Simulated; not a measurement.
# MnCuO2 (Crednerite): parallel and opposed starts

A self-consistent run ends on one state, which hangs on the start. Several orders of MnCuO2 (Crednerite) are therefore started and their energies compared.

Main program and level: unnamed code; PBE with U = 6 eV on Cu d and U = 4 eV on Mn d; plane-wave spin-polarised DFT, collinear, PAW, self-consistent single point; PAW set soft_1.

The database entry behind the starting cell differs from later determinations by our own check (a about 1 % short, old inner coordinates), so it need not match the best structure at ambient conditions.

### 1. The structure

It takes space group C2/m (No. 12, monoclinic). Conventional cell: a = 5.530 Å, b = 2.884 Å, c = 5.898 Å, α = 90.00°, β = 104.60°, γ = 90.00°. Nearest to Mn lie 6 O at 1.79 to 2.24 Å. Nearest to Cu lie 2 O at 2.04 Å. Nearest to O lie 3 Mn at 1.79 to 2.24 Å and 1 Cu at 2.04 Å. Farther neighbours and most contacts between anions are not listed.

As a file:

```cif
data_structure
_symmetry_space_group_name_H-M 'C2/m'
_symmetry_Int_Tables_number 12
_cell_length_a 5.5300
_cell_length_b 2.8840
_cell_length_c 5.8980
_cell_angle_alpha 90.000
_cell_angle_beta 104.600
_cell_angle_gamma 90.000
_cell_volume 91.03
loop_
_atom_site_label
_atom_site_type_symbol
_atom_site_symmetry_multiplicity
_atom_site_Wyckoff_symbol
_atom_site_fract_x
_atom_site_fract_y
_atom_site_fract_z
_atom_site_occupancy
Mn1 Mn 2 a 0.00000 0.00000 0.00000 1
Cu1 Cu 2 d 0.00000 0.50000 0.50000 1
O1 O 4 i 0.91600 0.50000 0.14300 1
```

### 2. Run 1 (ferro ++)

The density is converged from the given moments; the state reached depends on that start.

All moments start parallel, the simplest order.

Contents of input.yaml:

```yaml
crystal:
  lattice:
    - [2.765, -1.442, 0.0]
    - [2.765, 1.442, 0.0]
    - [-1.4867050749, 0.0, 5.7075486875]
  atoms:
    - { symbol: Mn, position: [0.0, 0.0, 0.0], spin: 4.5 }
    - { symbol: Cu, position: [0.5, 0.5, 0.5], spin: 1.0 }
    - { symbol: O, position: [0.416, 0.416, 0.143] }
    - { symbol: O, position: [0.584, 0.584, 0.857] }
magnetization:
  spin_polarized: true
kpoints:
  mp_grid: { grid: [10, 10, 4] }
hamiltonian:
  xc: pbe
  hubbard:
    sites:
      - { species: Cu, l: d, u_eff: 6.0 }
      - { species: Mn, l: d, u_eff: 4.0 }
    projectors: ortho-atomic
  pseudopotentials: { kind: paw, paw: { folder: soft_1 } }
scf:
  occupations: { method: fermi_dirac, width: 0.05 }
checkpoint:
  write: ground.run
  compress: false
  write_wavefunctions: false
  write_every: 100000
```

Run with:

```bash
dft run input.yaml --threads 4 --pin off --max-ram 8192MiB --backend cpu --events-out ev --progress --plain --runs-dir out
```

Numbers of over 12 decimals in the logs are rounded to 6 here.

What it wrote:

```text
Engine: dft, aarch64-unknown-linux-gnu
Pseudopotentials: kind: paw
Pseudopotential: Mn, paw, valence charge 15, recommended cutoff 420 eV (normal), soft_1/Mn.paw
Pseudopotential: Cu, paw, valence charge 19, recommended cutoff 420 eV (normal), soft_1/Cu.paw
Pseudopotential: O, paw, valence charge 6, recommended cutoff 420 eV (normal), soft_1/O.paw
Functional definition: PBE
  parameter kappa = 0.804
  parameter beta = 0.066725
  exchange = pbe_x(kappa = kappa, mu = beta*pi^2/3)
  correlation = pbe_c(beta = beta)
Crystal: 4 atoms, lattice volume = 45.513 Å³
Basis set: ecut = 420 eV, 883 PW (Γ)
Bands: 31, of which v1, the nominal top of the filled ones, is band 23 counted from 1 (22 counted from 0)
Symmetry: 4 space group operations
Space group: C2/m (ITA 12), of the structure as read, at distance tolerance 3.6e-5 Å
Magnetic group: BNS 12.58 (UNI 65), of the structure as read, at distance tolerance 3.6e-5 Å
k-points: 117 of 400
Non-local potential: Mn, projectors of the file, l = 0: 3, l = 1: 2, l = 2: 3, l = 3: 1
Non-local potential: Cu, projectors of the file, l = 0: 3, l = 1: 2, l = 2: 3, l = 3: 1
Non-local potential: O, projectors of the file, l = 0: 2, l = 1: 2, l = 2: 1
PAW form: soft (Blöchl's): semilocal exchange-correlation on the pseudo side does not see the compensation charge
PAW one-centre angular grid: Mn, 590 points (default); XC on 64 Gauss nodes
PAW one-centre angular grid: Cu, 590 points (default); XC on 64 Gauss nodes
PAW one-centre angular grid: O, 110 points (default); XC on 64 Gauss nodes
Initial density: superposition of atomic densities (chi_scale 0.1, normalization cell, long waves kept (reshape's long-wave potential 0.38 eV rms))
Starting moments: Σ|m| = 5.5 μB on 2 of 4 sites
Initial wavefunctions: pseudopotential atomic-orbital guess
Functional: x = pbe(κ = 0.804, μ = 0.219515), c = pbe(β = 0.066725)
SCF iter   1: F=—  HF=-11654.225506 eV  |F-HF|=—  |Δ(HF+E_count)|=         —  Δρ=1.11e-1 (↑7.45e-2 ↓1.11e-1)  dr2=4.86e0  dr2_m=2.34e0  M=4.000 μB ∫|m|=4.314 μB  β_m=0.30  ethr=3.10e-3  ⟨swp⟩=5.6  Hψ=25514  notcnv=0
preconditioner: auto → Kerker (q_TF=auto, 2.733 Å⁻¹)  [metal: Δε(μ)=0.036 eV  Ē_g=12.844 eV  σ=0.050 eV  W_gap=0.18  n_scr=16 (ndim 8)  ℏωp=30.1 eV  f_vac=0.002  D(μ)=0.36/eV (n_scr^D=2)]
spin=Collinear: Kerker preconditioning applied to the charge; magnetization (m = ρ↑ − ρ↓) channel mixes plain (no charge-response kernel on spin).
SCF iter   2: F=—  HF=-11653.974204 eV  |F-HF|=—  |Δ(HF+E_count)|=   2.51e-1  Δρ=6.38e-2 (↑5.49e-2 ↓6.38e-2)  dr2=7.60e-1  dr2_m=1.26e0  M=4.000 μB ∫|m|=4.287 μB  β_m=0.30  ethr=3.10e-3  ⟨swp⟩=2.5  Hψ=14816  notcnv=0  defer=459
SCF iter   3: F=—  HF=-11654.242541 eV  |F-HF|=—  |Δ(HF+E_count)|=   2.68e-1  Δρ=4.39e-2 (↑4.39e-2 ↓4.22e-2)  dr2=2.21e-1  dr2_m=6.98e-1  M=3.999 μB ∫|m|=4.244 μB  β_m=0.30  ethr=1.65e-3  ⟨swp⟩=2.2  Hψ=9801  notcnv=0  defer=453
SCF iter   4: F=—  HF=-11654.450853 eV  |F-HF|=—  |Δ(HF+E_count)|=   2.08e-1  Δρ=3.44e-2 (↑3.44e-2 ↓2.67e-2)  dr2=3.37e-2  dr2_m=3.83e-1  M=3.991 μB ∫|m|=4.212 μB  β_m=0.30  ethr=4.81e-4  ⟨swp⟩=2.0  Hψ=11975  notcnv=0  defer=450
SCF iter   5: F=—  HF=-11654.572696 eV  |F-HF|=—  |Δ(HF+E_count)|=   1.22e-1  Δρ=2.61e-2 (↑2.61e-2 ↓1.97e-2)  dr2=2.41e-2  dr2_m=2.15e-1  M=3.988 μB ∫|m|=4.186 μB  β_m=0.30  ethr=7.33e-5  ⟨swp⟩=2.2  Hψ=9422  notcnv=0  defer=444
SCF iter   6: F=—  HF=-11654.641221 eV  |F-HF|=—  |Δ(HF+E_count)|=   6.85e-2  Δρ=1.79e-2 (↑1.54e-2 ↓1.79e-2)  dr2=5.26e-3  dr2_m=1.14e-1  M=3.990 μB ∫|m|=4.169 μB  β_m=0.30  ethr=5.24e-5  ⟨swp⟩=2.0  Hψ=12657  notcnv=0  defer=444
SCF iter   7: F=—  HF=-11654.679182 eV  |F-HF|=—  |Δ(HF+E_count)|=   3.80e-2  Δρ=1.31e-2 (↑1.31e-2 ↓1.30e-2)  dr2=4.23e-3  dr2_m=7.00e-2  M=3.988 μB ∫|m|=4.149 μB  β_m=0.30  ethr=1.14e-5  ⟨swp⟩=2.0  Hψ=13591  notcnv=0  defer=446
Mixer restart at iter 7: flushing history
spin-set hold released at iteration 7 (site moments contracting): the magnetisation degrees of freedom join the quasi-Newton model from the next iteration; the mixer history was flushed
SCF iter   8: F=—  HF=-11654.701667 eV  |F-HF|=—  |Δ(HF+E_count)|=   2.25e-2  Δρ=1.00e-2 (↑9.80e-3 ↓1.00e-2)  dr2=2.26e-3  dr2_m=4.06e-2  M=3.989 μB ∫|m|=4.136 μB  β_m=0.65  ethr=9.20e-6  ⟨swp⟩=1.6  Hψ=10413  notcnv=0  defer=446
SCF iter   9: F=—  HF=-11654.735994 eV  |F-HF|=—  |Δ(HF+E_count)|=   3.43e-2  Δρ=2.50e-3 (↑2.50e-3 ↓1.02e-3)  dr2=1.11e-3  dr2_m=1.26e-3  M=3.990 μB ∫|m|=4.089 μB  β_m=0.77  ethr=4.92e-6  ⟨swp⟩=2.0  Hψ=13786  notcnv=0  defer=458
SCF iter  10: F=—  HF=-11654.736725 eV  |F-HF|=—  |Δ(HF+E_count)|=   7.31e-4  Δρ=1.23e-3 (↑6.13e-4 ↓1.23e-3)  dr2=6.83e-4  dr2_m=1.70e-4  M=3.992 μB ∫|m|=4.081 μB  β_m=0.77  ethr=2.42e-6  ⟨swp⟩=2.0  Hψ=13270  notcnv=0  defer=458
SCF iter  11: F=—  HF=-11654.736705 eV  |F-HF|=—  |Δ(HF+E_count)|=   1.99e-5  Δρ=3.05e-4 (↑2.35e-4 ↓3.05e-4)  dr2=4.86e-5  dr2_m=1.26e-5  M=3.992 μB ∫|m|=4.077 μB  β_m=0.89  ethr=1.48e-6  ⟨swp⟩=2.0  Hψ=11852  notcnv=0  defer=458
SCF iter  12: F=—  HF=-11654.736727 eV  |F-HF|=—  |Δ(HF+E_count)|=   2.17e-5  Δρ=2.68e-4 (↑2.68e-4 ↓2.55e-4)  dr2=6.75e-5  dr2_m=5.58e-7  M=3.992 μB ∫|m|=4.076 μB  β_m=0.89  ethr=1.06e-7  ⟨swp⟩=2.0  Hψ=12205  notcnv=0  defer=458
SCF iter  13: F=—  HF=-11654.736707 eV  |F-HF|=—  |Δ(HF+E_count)|=   1.95e-5  Δρ=5.88e-5 (↑4.32e-5 ↓5.88e-5)  dr2=4.24e-6  dr2_m=7.61e-8  M=3.992 μB ∫|m|=4.076 μB  β_m=0.74  ethr=1.06e-7  ⟨swp⟩=2.0  Hψ=12075  notcnv=0  defer=458
SCF iter  14: F=—  HF=-11654.736707 eV  |F-HF|=—  |Δ(HF+E_count)|=   9.37e-7  Δρ=2.05e-5 (↑2.05e-5 ↓1.69e-5)  dr2=1.51e-6  dr2_m=1.93e-8  M=3.992 μB ∫|m|=4.076 μB  β_m=0.87  ethr=9.22e-9  ⟨swp⟩=2.1  Hψ=9740  notcnv=0  defer=458
SCF iter  15: F=—  HF=-11654.736706 eV  |F-HF|=—  |Δ(HF+E_count)|=   5.68e-8  Δρ=1.07e-5 (↑8.44e-6 ↓1.07e-5)  dr2=4.12e-7  dr2_m=1.54e-9  M=3.992 μB ∫|m|=4.076 μB  β_m=0.86  ethr=3.27e-9  ⟨swp⟩=2.4  Hψ=10145  notcnv=0  defer=458
SCF iter  16: F=—  HF=-11654.736706 eV  |F-HF|=—  |Δ(HF+E_count)|=   3.27e-8  Δρ=6.30e-6 (↑6.30e-6 ↓5.20e-6)  dr2=5.48e-8  dr2_m=2.83e-9  M=3.992 μB ∫|m|=4.076 μB  β_m=0.93  ethr=2.17e-10  ⟨swp⟩=1.0  Hψ=16640  notcnv=0
iter 17 met the thresholds in force, and the SCF goes on: an eigenvalue changes by 0.68 meV, over its tolerance of 0.50 meV (output.eigenvalues, Limitations)
SCF iter  17: F=-11654.736706 eV  HF=-11654.736706 eV  |F-HF|=1.24e-8  |Δ(HF+E_count)|=   9.33e-9  Δρ=2.81e-6 (↑2.81e-6 ↓1.94e-6)  dr2=1.33e-8  dr2_m=9.65e-10  M=3.992 μB ∫|m|=4.076 μB  β_m=0.95  ethr=1.19e-10  ⟨swp⟩=2.0  Hψ=13574  notcnv=0
SCF iter  18: F=-11654.736706 eV  HF=-11654.736706 eV  |F-HF|=7.31e-10  |Δ(HF+E_count)|=   2.40e-9  Δρ=1.00e-6 (↑7.30e-7 ↓1.00e-6)  dr2=1.21e-9  dr2_m=1.10e-10  M=3.992 μB ∫|m|=4.076 μB  ethr=2.89e-11  ⟨swp⟩=1.0  Hψ=17832  notcnv=0
SCF 1 converged in 18 iterations: F = -11654.736706 eV  dr2 = 1.21e-9
  greatest PAW one-centre occupation: 1.002 electrons in one spin orbital (limit 2), on the Mn atom at site 0 (counted from 0), in its partial waves of l = 1
SCF converged after 18 iterations
an eigenvalue changed by more than its tolerance at an iteration that met the thresholds in force, so the SCF went on 1 time: the last check found none over its tolerance
Magnetization: 3.9917 μB (24.9959 up, 21.0041 down)
Absolute magnetization: 4.0850 μB (∫|ρ↑−ρ↓|, with the PAW one-centre terms)
Spin contamination: 0.0414 ħ² per cell (⟨S²⟩ above its minimum at these occupations)
Per-site moments (μB) at R_I (Å): [(3.103196, 0.738364), (0.015722, 0.840952), (0.038391, 0.738364), (0.038391, 0.738364)]
Free energy (F): -11654.736706 eV
Harris-Foulkes:  -11654.736706 eV  (|F-HF|=7.31e-10)
Internal energy: -11654.735850 eV  (E = F + TS)
E sigma→0 (E₀):  -11654.736278 eV
Entropy (-TS):   -0.000857 eV (-0.214 meV/atom)
Fermi energy:    11.304436 eV
--- Per-component energies (eV) ---
  E_band       = -775.553757
  E_kinetic    = 918.301887
  E_local      = -8395.374335  (includes V_loc(G=0)·N_el)
  E_nonlocal   = 1468.179752
  E_hartree    = 3434.083968
  E_xc         = -319.217659
  E_vxc        = -408.520049  (∫ρ·V_xc dr)
  E_hubbard    = 2.188945  (on-site DFT+U / exact-exchange correction)
  E_vhub       = -35.368053  (the Hubbard potential's part of the band-sum identity)
  E_paw        = -3476.362477  (= ΣΔE_a)
  E_vpaw       = -1190.943232  (= ΣTr[D̂ρ^β])
  E_aug_tail   = 0.002734  (compensation charges beyond the density's cutoff)
  E_ewald      = -5286.538666
  E_smearing   = -0.000857  (= −TS)
  E_closure    = -0.000000  (closes the sum)
  Σ components = -11654.736706   (vs F -11654.736706, Δ=0.00e0)
Occupation matrices written to <dir>
```

Elapsed: 10 s, on 4 threads of Arm Neoverse V1, shared host; peak memory 0.56 GiB; 37 s of CPU time.

Reading the cycles: dr2 is the Hartree energy of the density residual (eV), the measure of convergence; HF is the Harris–Foulkes estimate of the energy, which meets the free energy F at convergence.

Site moment by atom:

```csv
atom,site moment (μB)
Mn1,3.10
Cu2,0.02
O3,0.04
O4,0.04
```

The run ends ferromagnetic, with moments up to 3.10 μB; some typed moments fell under 0.15 μB.

### 3. Run 2 (antiferro q=(0,0,1/2) +−+−)

Wavevectors q are in fractions of the reciprocal vectors of the first cell as typed.

Opposed moments come next; the k mesh has the same density, so that energies compare.

The shells start from the occupation matrices of the lowest run so far, in the hope that the orders share one orbital state.

The cell is doubled to 8 atoms to hold this order.

Contents of input.yaml:

```yaml
crystal:
  lattice:
    - [2.765, -1.442, 0.0]
    - [2.765, 1.442, 0.0]
    - [-2.9734101498, 0.0, 11.415097375]
  atoms:
    - { symbol: Mn, position: [0.0, 0.0, 0.0], spin: 4.5 }
    - { symbol: Mn, position: [0.0, 0.0, 0.5], spin: -4.5 }
    - { symbol: Cu, position: [0.5, 0.5, 0.25], spin: 1.0 }
    - { symbol: Cu, position: [0.5, 0.5, 0.75], spin: -1.0 }
    - { symbol: O, position: [0.416, 0.416, 0.0715] }
    - { symbol: O, position: [0.416, 0.416, 0.5715] }
    - { symbol: O, position: [0.584, 0.584, 0.4285] }
    - { symbol: O, position: [0.584, 0.584, 0.9285] }
magnetization:
  spin_polarized: true
kpoints:
  mp_grid: { grid: [10, 10, 2] }
hamiltonian:
  xc: pbe
  hubbard:
    occupation_matrices:
      a0_more:
        matrix:
          - [0.9899, 0.0035, 0.0, -0.0083, 0.0]
          - [0.0035, 0.9853, 0.0, 0.013, 0.0]
          - [0.0, 0.0, 0.6635, 0.0, -0.25]
          - [-0.0083, 0.013, 0.0, 0.9757, 0.0]
          - [0.0, 0.0, -0.25, 0.0, 0.8002]
      a0_less:
        matrix:
          - [0.072, 0.0017, 0.0, 0.0107, 0.0]
          - [0.0017, 0.1003, 0.0, -0.035, 0.0]
          - [0.0, 0.0, 0.2278, 0.0, 0.1074]
          - [0.0107, -0.035, 0.0, 0.1298, 0.0]
          - [0.0, 0.0, 0.1074, 0.0, 0.17]
      a1_more:
        matrix:
          - [0.9335, -0.0039, 0.0, -0.0019, 0.0]
          - [-0.0039, 0.9977, 0.0, 0.0, 0.0]
          - [0.0, 0.0, 0.9973, 0.0, 0.0002]
          - [-0.0019, 0.0, 0.0, 0.9956, 0.0]
          - [0.0, 0.0, 0.0002, 0.0, 0.9967]
      a1_less:
        matrix:
          - [0.9301, -0.0021, 0.0, -0.0011, 0.0]
          - [-0.0021, 0.9979, 0.0, 0.0, 0.0]
          - [0.0, 0.0, 0.9977, 0.0, -0.0004]
          - [-0.0011, 0.0, 0.0, 0.9954, 0.0]
          - [0.0, 0.0, -0.0004, 0.0, 0.9964]
    sites:
      - { site: 0, l: d, u_eff: 4.0, starting_ns: [{ spin: up, occupation_matrix: a0_more }, { spin: down, occupation_matrix: a0_less }] }
      - { site: 1, l: d, u_eff: 4.0, starting_ns: [{ spin: up, occupation_matrix: a0_less }, { spin: down, occupation_matrix: a0_more }] }
      - { site: 2, l: d, u_eff: 6.0, starting_ns: [{ spin: up, occupation_matrix: a1_more }, { spin: down, occupation_matrix: a1_less }] }
      - { site: 3, l: d, u_eff: 6.0, starting_ns: [{ spin: up, occupation_matrix: a1_less }, { spin: down, occupation_matrix: a1_more }] }
    projectors: ortho-atomic
  pseudopotentials: { kind: paw, paw: { folder: soft_1 } }
scf:
  occupations: { method: fermi_dirac, width: 0.05 }
  lower_state_search: "off"
checkpoint:
  write: ground.run
  compress: false
  write_wavefunctions: false
  write_every: 100000
```

What it wrote:

```text
[...]
Crystal: 8 atoms, lattice volume = 91.027 Å³
Basis set: ecut = 420 eV, 1783 PW (Γ)
Bands: 62, of which v1, the nominal top of the filled ones, is band 46 counted from 1 (45 counted from 0)
Symmetry: 2 space group operations
[...]
k-points: 62 of 200 (time reversal used)
[...]
Starting moments: Σ|m| = 11 μB on 4 of 8 sites
Starting magnetic order: antiferromagnet; a translation exchanges its spin sublattices: spin-degenerate at every k-point
[...]
SCF iter   1: F=—  HF=-23309.257257 eV  |F-HF|=—  |Δ(HF+E_count)|=         —  Δρ=9.56e-2 (↑9.56e-2 ↓9.56e-2)  dr2=8.76e0  dr2_m=5.08e0  M=0.000 μB ∫|m|=8.299 μB  β_m=0.30  ethr=3.10e-3  ⟨swp⟩=5.6  Hψ=12869  notcnv=0  defer=53
[...]
spin=Collinear: Resta preconditioning applied to the charge; magnetization (m = ρ↑ − ρ↓) channel mixes plain (no charge-response kernel on spin).
SCF iter   2: F=—  HF=-23308.525918 eV  |F-HF|=—  |Δ(HF+E_count)|=   7.31e-1  Δρ=6.12e-2 (↑6.12e-2 ↓6.12e-2)  dr2=9.95e-1  dr2_m=2.77e0  M=0.000 μB ∫|m|=8.274 μB  β_m=0.30  ethr=3.10e-3  ⟨swp⟩=2.0  Hψ=7264  notcnv=0  defer=425
[...]
SCF iter  16: F=-23309.480695 eV  HF=-23309.480695 eV  |F-HF|=6.40e-9  |Δ(HF+E_count)|=   2.59e-8  Δρ=1.66e-6 (↑1.66e-6 ↓1.66e-6)  dr2=3.48e-9  dr2_m=3.80e-10  M=0.000 μB ∫|m|=8.059 μB  ethr=7.98e-11  ⟨swp⟩=1.0  Hψ=9350  notcnv=0
SCF 1 converged in 16 iterations: F = -23309.480695 eV  dr2 = 3.48e-9
[...]
SCF converged after 16 iterations
Magnetization: 0.0000 μB (46.0000 up, 46.0000 down)
Absolute magnetization: 8.0792 μB (∫|ρ↑−ρ↓|, with the PAW one-centre terms)
[...]
Per-site moments (μB) at R_I (Å): [(3.100864, 0.738364), (-3.100864, 0.738364), (-2.5638313358163964e-6, 0.840952), (2.563831335708335e-6, 0.840952), (0.026753, 0.738364), (-0.026753, 0.738364), (-0.026753, 0.738364), (0.026753, 0.738364)]
Free energy (F): -23309.480695 eV
[...]
Internal energy: -23309.480037 eV  (E = F + TS)
E sigma→0 (E₀):  -23309.480366 eV
Entropy (-TS):   -0.000658 eV (-0.082 meV/atom)
Fermi energy:    11.388854 eV
[...]
--- Specified on-site occupations, and those of the state reported ---
  electrons in the specified blocks: 29.9056 specified, 29.9066 found
  site 2 (l=d) ↓: largest change of an orbital's occupation 0.0022; electrons 4.9175 specified, 4.9195 found; spectral distance 0.0016
  site 3 (l=d) ↑: largest change of an orbital's occupation 0.0022; electrons 4.9175 specified, 4.9195 found; spectral distance 0.0016
[...]
Occupation matrices written to <dir>
```

Run time: 18 s. Hardware: 4 threads; peak memory 0.77 GiB.

Site moment by atom:

```csv
atom,site moment (μB)
Mn1,3.10
Mn2,-3.10
Cu3,0.00
Cu4,0.00
O5,0.03
O6,-0.03
O7,-0.03
O8,0.03
```

The run ends antiferromagnetic, with moments up to 3.10 μB; some typed moments fell under 0.15 μB, 0.910 meV an atom below the first run in free energy.

### 4. Order 3, typed as antiferro q=(1/2,1/2,0) +−−+

The density is converged from the given moments; the state reached depends on that start.

The shells start from the occupation matrices of the lowest run so far, in the hope that the orders share one orbital state.

This order needs a doubled cell of 8 atoms.

This run holds the same structure in another cell (a 3.118 → 6.237 Å, b 3.118 → 5.530 Å, c 11.796 → 5.898 Å, α 102.9 → 104.6°, γ 55.1 → 27.5°).

Contents of input.yaml:

```yaml
crystal:
  lattice:
    - [5.53, -2.884, 0.0]
    - [5.53, 0.0, 0.0]
    - [-1.4867050749, 0.0, 5.7075486875]
  atoms:
    - { symbol: Mn, position: [0.0, 0.0, 0.0], spin: 4.5 }
    - { symbol: Mn, position: [0.5, 0.0, 0.0], spin: -4.5 }
    - { symbol: Cu, position: [0.0, 0.5, 0.5], spin: -1.0 }
    - { symbol: Cu, position: [0.5, 0.5, 0.5], spin: 1.0 }
    - { symbol: O, position: [0.0, 0.416, 0.143] }
    - { symbol: O, position: [0.5, 0.416, 0.143] }
    - { symbol: O, position: [0.0, 0.584, 0.857] }
    - { symbol: O, position: [0.5, 0.584, 0.857] }
magnetization:
  spin_polarized: true
kpoints:
  mp_grid: { grid: [5, 10, 4] }
hamiltonian:
  xc: pbe
  hubbard:
    occupation_matrices:
      a0_more:
        matrix:
          - [0.9893, 0.0034, 0.0, -0.0084, 0.0]
          - [0.0034, 0.9851, 0.0, 0.0131, 0.0]
          - [0.0, 0.0, 0.6623, 0.0, -0.25]
          - [-0.0084, 0.0131, 0.0, 0.976, 0.0]
          - [0.0, 0.0, -0.25, 0.0, 0.8005]
      a0_less:
        matrix:
          - [0.0723, 0.0015, 0.0, 0.0109, 0.0]
          - [0.0015, 0.1004, 0.0, -0.035, 0.0]
          - [0.0, 0.0, 0.2281, 0.0, 0.1077]
          - [0.0109, -0.035, 0.0, 0.13, 0.0]
          - [0.0, 0.0, 0.1077, 0.0, 0.1705]
      a1_more:
        matrix:
          - [0.9317, -0.0031, 0.0, -0.0015, 0.0]
          - [-0.0031, 0.9978, 0.0, 0.0001, 0.0]
          - [0.0, 0.0, 0.9975, 0.0, -0.0001]
          - [-0.0015, 0.0001, 0.0, 0.9955, 0.0]
          - [0.0, 0.0, -0.0001, 0.0, 0.9965]
      a1_less:
        matrix:
          - [0.9317, -0.0031, 0.0, -0.0015, 0.0]
          - [-0.0031, 0.9978, 0.0, 0.0001, 0.0]
          - [0.0, 0.0, 0.9975, 0.0, -0.0001]
          - [-0.0015, 0.0001, 0.0, 0.9955, 0.0]
          - [0.0, 0.0, -0.0001, 0.0, 0.9965]
    sites:
      - { site: 0, l: d, u_eff: 4.0, starting_ns: [{ spin: up, occupation_matrix: a0_more }, { spin: down, occupation_matrix: a0_less }] }
      - { site: 1, l: d, u_eff: 4.0, starting_ns: [{ spin: up, occupation_matrix: a0_less }, { spin: down, occupation_matrix: a0_more }] }
      - { site: 2, l: d, u_eff: 6.0, starting_ns: [{ spin: up, occupation_matrix: a1_less }, { spin: down, occupation_matrix: a1_more }] }
      - { site: 3, l: d, u_eff: 6.0, starting_ns: [{ spin: up, occupation_matrix: a1_more }, { spin: down, occupation_matrix: a1_less }] }
    projectors: ortho-atomic
  pseudopotentials: { kind: paw, paw: { folder: soft_1 } }
scf:
  occupations: { method: fermi_dirac, width: 0.05 }
  lower_state_search: "off"
checkpoint:
  write: ground.run
  compress: false
  write_wavefunctions: false
  write_every: 100000
```

What it wrote:

```text
[...]
Free energy (F): -23309.527074 eV
[...]
Internal energy: -23309.527073 eV  (E = F + TS)
E sigma→0 (E₀):  -23309.527073 eV
Entropy (-TS):   -0.000001 eV (-0.000 meV/atom)
Fermi energy:    10.967409 eV
[...]
--- Specified on-site occupations, and those of the state reported ---
  electrons in the specified blocks: 29.9050 specified, 29.9269 found
[...]
Occupation matrices written to <dir>
[key lines of the parts left out:]
SCF converged after 16 iterations
Magnetization: 0.0000 μB (46.0000 up, 46.0000 down)
```

The job ended after 11 s (4 threads; peak memory 0.86 GiB; 42 s of CPU time).

Site moment by atom:

```csv
atom,site moment (μB)
Mn1,3.07
Mn2,-3.07
Cu3,0.00
Cu4,0.00
O5,0.04
O6,-0.04
O7,0.04
O8,-0.04
```

The run ends antiferromagnetic, with moments up to 3.07 μB; some typed moments fell under 0.15 μB, 6.71 meV an atom below the first run in free energy.

[end of part 1 of 2]

[Logs and program files are shortened in this print: banners, set-up blocks, solver, clock and traceback lines can be left out without a mark of their own.]

[Logs are printed without paths, hosts, clocks, repeated set-up lines and the standing remarks that a program may print on its own settings, such as how far it seeks lower states.]

[Hosts, paths, dates, database ids (printed as entryN), source tags and the programs' standing remarks are cut or masked in the printed files.]

[Where a cell is said to come from a database of computed structures, the database is the Materials Project.]
